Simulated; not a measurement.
# Charge state +1 of Rb_Mg in MgF2 (P4_2/mnm), part 2 of 2

How does the lattice of MgF2 (P4_2/mnm) respond to Rb_Mg at charge +1, and which states lie at the filling edge? The model is a cell of 72 host atoms with 1 Mg taken out and 1 Rb put in.

Plane-wave PAW DFT, PBEsol; relaxation and single points of a defect supercell at fixed charge in a uniform background.

So far: Starting point; Relaxation, PBEsol.

### Step 3. Levels and charges at this geometry

Level of this step: plane-wave PAW DFT, PBEsol; single point of a charged defect supercell on the structure relaxed with PBEsol; PAW set soft_1.

Defect states can disperse in a cell of this size, so the energy is taken again at a 2×2×2 shifted mesh, on the relaxed structure. This run also reports how far each state near the gap is spread, and the spin density at the nuclei.

The sampling is now a 2×2×2 shifted mesh.

Input file qp1_M2.point/input.yaml:

```yaml
crystal:
  checkpoint: "../qp1_M2.relax.run"
  host: checkpoint
total_charge: 1
basis:
  ecutwfc: 420
  xc_grid: 2
hamiltonian:
  xc: pbesol
  pseudopotentials: { kind: paw, paw: { folder: soft_1 }, xc_functional: pbe }
kpoints:
  mp_grid: { grid: [2, 2, 2], shift: [0.5, 0.5, 0.5] }
magnetization:
  spin_polarized: true
  initial_magnetization: 2
  spin_locking: { lock_magnetization: hard }
scf:
  occupations: { method: fermi_dirac, width: 0.01 }
  max_iter: 80
output:
  forces: true
  eigenvalues: true
  charged_corrections:
    epsilon: [2.03, 2.03, 2.06]
    static_epsilon: [5.73, 5.73, 4.84]
    defect_position: [0.5, 0.5, 0.666667]
  eigenstates: { localisation: true }
  populations: true
  efg: {}
checkpoint:
  read: "../qp1_M2.relax.run"
  write: "../qp1_M2.point.run"
  compress: false
  write_wavefunctions: false
  write_every: 100000
```

Started as:

```console
$ dft run input.yaml --threads 4 --pin off --max-ram 15073MiB --backend cpu --events-out ev --progress --plain --runs-dir out
```

Numbers of over 12 decimals in the logs are rounded to 6 here.

What it wrote:

```text
[...]
crystal.checkpoint: the structure is that of <dir>, a `relax` run, at its step 10: its result, under pbesol at a charge of 1 e; 72 atoms read, 0 with a starting moment; crystal.structure_sha256 for this input is
Rb: output.efg is read without spin–orbit coupling, which moves field gradients at and beside such atoms by some per cent and up to a factor of two; PAW files take it under magnetization.noncollinear and magnetization.spin_orbit
[...]
Crystal: 72 atoms, lattice volume = 791.292 Å³
Basis set: ecut = 420 eV, 15483 PW (Γ), exchange–correlation on 128×128×128 points (8 copies of the dense FFT grid, shifted against one another)
Bands: 360, of which v1, the nominal top of the filled ones, is band 287 counted from 1 (286 counted from 0)
Symmetry: 1 space group operations
[...]
k-points: 4 of 8 (time reversal used)
[...]
Stability of the state it starts from, as read at its close in the collinear treatment: not read negative (Ritz values of 1 − χ₀K, real part plus size of imaginary part, from 0.96 to 1.0, by its mixing steps under no symmetry); [...]
Starting moments: Σ|m| = 2 μB on 72 of 72 sites; this step starts from the density that it was given
[...]
iter 1 solved again at ethr=1.18e-5 eV; its pass at ethr=3.10e-3 eV (dr2=6.76e-2 eV) is discarded
[...]
SCF iter  16: F=-85730.083403 eV  HF=-85730.083403 eV  |F-HF|=9.60e-10  |Δ(HF+E_count)|=  3.49e-10  Δρ=4.01e-7 (↑2.59e-7 ↓4.01e-7)  dr2=1.65e-9  dr2_m=3.21e-10  M=2.000 μB ∫|m|=2.127 μB  ethr=3.36e-12  ⟨swp⟩=2.0  Hψ=4284  notcnv=0
SCF 1 converged in 16 iterations: F = -85730.083403 eV  dr2 = 1.65e-9
[...]
SCF converged after 16 iterations
[...]
Magnetization: 2.0000 μB (288.0000 up, 286.0000 down)
Absolute magnetization: 2.1272 μB (∫|ρ↑−ρ↓|, with the PAW one-centre terms)
[...]
Per-site moments (μB) at R_I (Å): [(-0.000136908, 0.817429), (-5.878534757910443e-5, 0.811943), (0.015076, 0.819577), [... 69 left out ...]
Free energy (F): -85730.083403 eV
[...]
Internal energy: -85730.077311 eV  (E = F + TS)
E sigma→0 (E₀):  -85730.080357 eV
Entropy (-TS):   -0.006093 eV (-0.085 meV/atom)
Fermi energy:    2.306576 (↑ 6.102232, ↓ 2.306568) eV
[...]
--- Forces (eV/Å), atoms counted from 1 ---
  atom   1  Mg    -0.00486411     0.00971542     0.01049961
  atom   2  Mg     0.01275748    -0.00390183     0.00836316
  [... 12 atoms left out ...]
  atom  15  F     -0.00829515    -0.00403046    -0.00350673
  [... 12 atoms left out ...]
  atom  28  F      0.02709591     0.00523729    -0.00146792
  [... 4 atoms left out ...]
  atom  33  F     -0.00981862     0.00019456    -0.00216702
  atom  34  F      0.00464733    -0.00258469    -0.00902463
  [... 13 atoms left out ...]
  atom  48  F      0.02925709     0.00534518    -0.00101398
  [... 5 atoms left out ...]
  atom  54  F     -0.01428555    -0.03151328     0.00096941
  [... 1 atom left out ...]
  atom  56  Mg     0.01124671     0.01901613    -0.00663087
  [... 5 atoms left out ...]
  atom  62  Mg    -0.01536074     0.00067425     0.00203345
  [... 5 atoms left out ...]
  atom  68  Rb    -0.03968529    -0.01421931     0.00276136
  [... 2 atoms left out ...]
  atom  71  F      0.02724797     0.01125078     0.00487188
  [... 1 atom left out ...]
  max |Σ_I F_I| component: 3.57e-5 eV/Å
--- PAW observables at the nuclei: V_zz in 10²¹ V/m², potentials from the cell's mean, atoms counted from 1 ---
  [... 28 lines on atoms farther from the defect left out ...]
  atom  15  F  V_zz =    -5.886857   η = 0.9340   by run symmetry: allowed
            electrostatic potential = -735.712697 V   contact ρ = 3116.441458 e/Å³   contact ρ_s (e/Å³): all electrons +0.047910, valence +0.324502
  [... 24 lines on atoms farther from the defect left out ...]
  atom  28  F  V_zz =    -8.354810   η = 0.9324   by run symmetry: allowed
[...]
atom  33  F  V_zz =    -3.806007   η = 0.1856   by run symmetry: allowed
[...]
atom  34  F  V_zz =    -8.187533   η = 0.8819   by run symmetry: allowed
[...]
atom  48  F  V_zz =    -5.057500   η = 0.4414   by run symmetry: allowed
[...]
atom  54  F  V_zz =    -5.025279   η = 0.4404   by run symmetry: allowed
[...]
atom  56  Mg V_zz =    -0.705359   η = 0.6132   by run symmetry: allowed
[...]
atom  62  Mg V_zz =    -0.727220   η = 0.6360   by run symmetry: allowed
[...]
atom  68  Rb V_zz =   +14.191068   η = 0.7981   by run symmetry: allowed
[...]
atom  71  F  V_zz =    -5.917990   η = 0.9393   by run symmetry: allowed
[...]
F Makov-Payne    = n/a  (the rows are of the electrons' constant alone; dft place-levels tells what screens the charge)
[...]
--- Band table (eV; the first three rows and the last of 8) ---
[...]
[... further k-points left out ...]
--- Löwdin populations: 72 sites ---
  site symbol       q [e]    m [muB]
     0     Mg      8.3418    -0.0004
     1     Mg      8.3411    -0.0003
  [... 12 atoms left out ...]
    14      F      7.6621     0.1570
  [... 12 atoms left out ...]
    27      F      7.6140     0.2219
  [... 4 atoms left out ...]
    32      F      7.7649     0.0056
    33      F      7.6188     0.2163
  [... 13 atoms left out ...]
    47      F      7.6904     0.1226
  [... 5 atoms left out ...]
    53      F      7.6898     0.1235
  [... 1 atom left out ...]
    55     Mg      8.3395    -0.0016
  [... 5 atoms left out ...]
    61     Mg      8.3396    -0.0016
  [... 5 atoms left out ...]
    67     Rb      8.0351     0.1283
  [... 2 atoms left out ...]
    70      F      7.6563     0.1648
  [... 1 atom left out ...]
  spilling = 0.004130 (of n_electrons = 574.000000)
```

Wall time 4.3 min (4 threads of Arm Neoverse V1, shared host); peak memory 5.4 GiB.

In the SCF lines HF is the Harris–Foulkes energy and dr2 the Hartree energy of the density residual, in eV; the loop may stop once dr2 is under the threshold and the program's other checks hold. Hψ counts applications of the Hamiltonian.

Under PBEsol at a 2×2×2 shifted mesh the largest force component on this structure is 0.04 eV/Å.

States next to the filling edge at the first k-point, on the run's own zero (eigenstates.tsv). The participation number counts the atoms that a state is spread over, of 72; bands count from 0.

```
spin  band  energy (eV)  occupation  participation  largest share on  share
down   280        2.028        1.00           28.7                F9   0.08
down   281        2.065        1.00           27.9                F9   0.08
down   282        2.114        1.00           13.5               F54   0.22
down   283        2.138        1.00           14.7               F48   0.20
down   284        2.185        1.00           11.8               F54   0.20
down   285        2.285        0.89           11.2               F71   0.21
down   286        2.327        0.12           27.8               F15   0.09
down   287        2.370        0.00            9.1               F28   0.21
down   288       10.000        0.00           69.5               F33   0.02
down   289       11.162        0.00           52.8               F33   0.04
down   290       11.229        0.00           53.2               F65   0.04
  up   282        1.973        1.00           27.6               F15   0.08
  up   283        1.985        1.00           24.9               F48   0.10
  up   284        2.010        1.00           28.2                F3   0.07
  up   285        2.037        1.00           23.7               F54   0.09
  up   286        2.061        1.00           21.9               F54   0.11
  up   287        2.219        1.00           37.3               F48   0.05
  up   288        9.988        0.00           69.5               F33   0.02
  up   289       11.147        0.00           52.9               F33   0.04
  up   290       11.214        0.00           53.2               F65   0.04
  up   291       11.348        0.00           56.1               F57   0.04
  up   292       12.159        0.00           57.5               F42   0.03
```

Löwdin populations of the atoms near the centre, and their excess over far atoms of the same element, which can also hold differences between inequivalent host sites (the log counts sites from 0):

```
atom  distance from the centre (Å)  electrons  excess
Rb68                          0.42      8.035       -
 F54                          2.23      7.690  -0.067
 F48                          2.23      7.690  -0.066
 F15                          2.24      7.662  -0.095
 F71                          2.32      7.656  -0.100
 F34                          2.57      7.619  -0.138
 F28                          2.58      7.614  -0.143
Mg56                          3.14      8.339  -0.002
```

The largest moments in the atoms' spheres: F28 0.21, F34 0.20, F71 0.15, F15 0.15, Rb68 0.12, F54 0.11 μB.

Isotropic hyperfine couplings from the contact spin densities (Fermi contact term with core polarisation, no dipolar part), the largest:

```
atom  isotope  distance from the centre (Å)  contact spin density (e/Å³)  A (MHz)
 F28      19F                          2.58                       0.0587     18.3
 F34      19F                          2.57                       0.0570     17.8
 F71      19F                          2.32                       0.0501     15.6
 F15      19F                          2.24                       0.0479     14.9
 F54      19F                          2.23                       0.0393     12.3
 F48      19F                          2.23                       0.0381     11.9
 F29      19F                          4.81                       0.0243      7.6
 F23      19F                          4.80                       0.0189      5.9
Rb68     85Rb                          0.42                       -0.154     -4.9
 F69      19F                          4.65                       0.0150      4.7
```

From the caveats of place-levels on the PBEsol run of this state at a 2×2×2 shifted mesh, each cut to its opening words:

- charge +1 (2 μB): it parts from the run at its places by a charge that spreads by about 3.3 Å along one vector (1.6 Å or more is wide), by its potential at epsilon [2.03, 2.03, [...]
- charge +1 (2 μB): a band-filling correction moves a carrier to the host's band edge, which changes its energy by -0.214 eV
- charge +1 (2 μB): its displacements don't fall off away from the defect: farther atoms stand 0.041 Å off the host's places

### Step 4. Outcome

```
charge                                                                 : +1
total moment                                                           : 2.00 μB, locked in the input
energy gained in the first finished relaxation of this state as set up : 4.63 eV, from the randomly displaced start
largest displacement from the ideal sites                              : 0.61 Å
neighbours of Rb68                                                     : F 2.34, F 2.36, F 2.36, F 2.38, F 2.51, F 2.51 Å
move of Rb68 off its site                                              : 0.42 Å
states at the filling edge                                             : filled in part
largest moment in an atom's sphere                                     : 0.21 μB on F28; 1 other comes within a tenth of that
```

**Reading.** At charge +1 the cell relaxes by 4.63 eV from its start (a figure that depends in part on that start) in its first finished relaxation; after the last one (PBEsol) atoms stand up to 0.61 Å from the ideal sites. place-levels (PBEsol) holds charge +1 at 2 μB (lowest) and 0 μB (0.09 eV over the lowest), and puts (+1/0) at 0.00 eV (with band filling) above the valence top, with a gap of 6.89 eV. The energy fell by 4.631 eV from the randomly displaced start; against the sites as typed, F28 ends farthest off, by 0.61 Å, once the mean shift is taken out. Against a neutral run at the same places, place-levels reads the difference in charge as wide (3.27 Å where it is widest against the cell, wide from 1.59 Å); the carrier so read can be that of either run. Under PBEsol at a 2×2×2 shifted mesh, some levels at the filling edge are filled in part, under a smearing of 0.01 eV. Under PBEsol at a 2×2×2 shifted mesh, the place-levels run that reads this state adds a band-filling term of -0.21 eV, which it does where it finds carriers beyond a band edge of the host. Under PBEsol the spin or a carrier reads as spread out; as far as it is, those hyperfine couplings shrink as the cell grows and aren't those of a centre alone. What this leaves open: PBEsol makes the gap too small and tends to spread out bound carriers.

[Logs are printed without paths, hosts, clocks, repeated set-up lines and the standing remarks that a program may print on its own settings, such as how far it seeks lower states.]

[Hosts, paths, dates, database ids (printed as entryN), source tags and the programs' standing remarks are cut or masked in the printed files.]

[A defect's name tells the site on which it was built; relaxed atoms can leave that site.]

[For some hosts the program warned that the k-mesh of the response run may be too coarse for force constants and the static dielectric constant; such warnings are not shown here.]
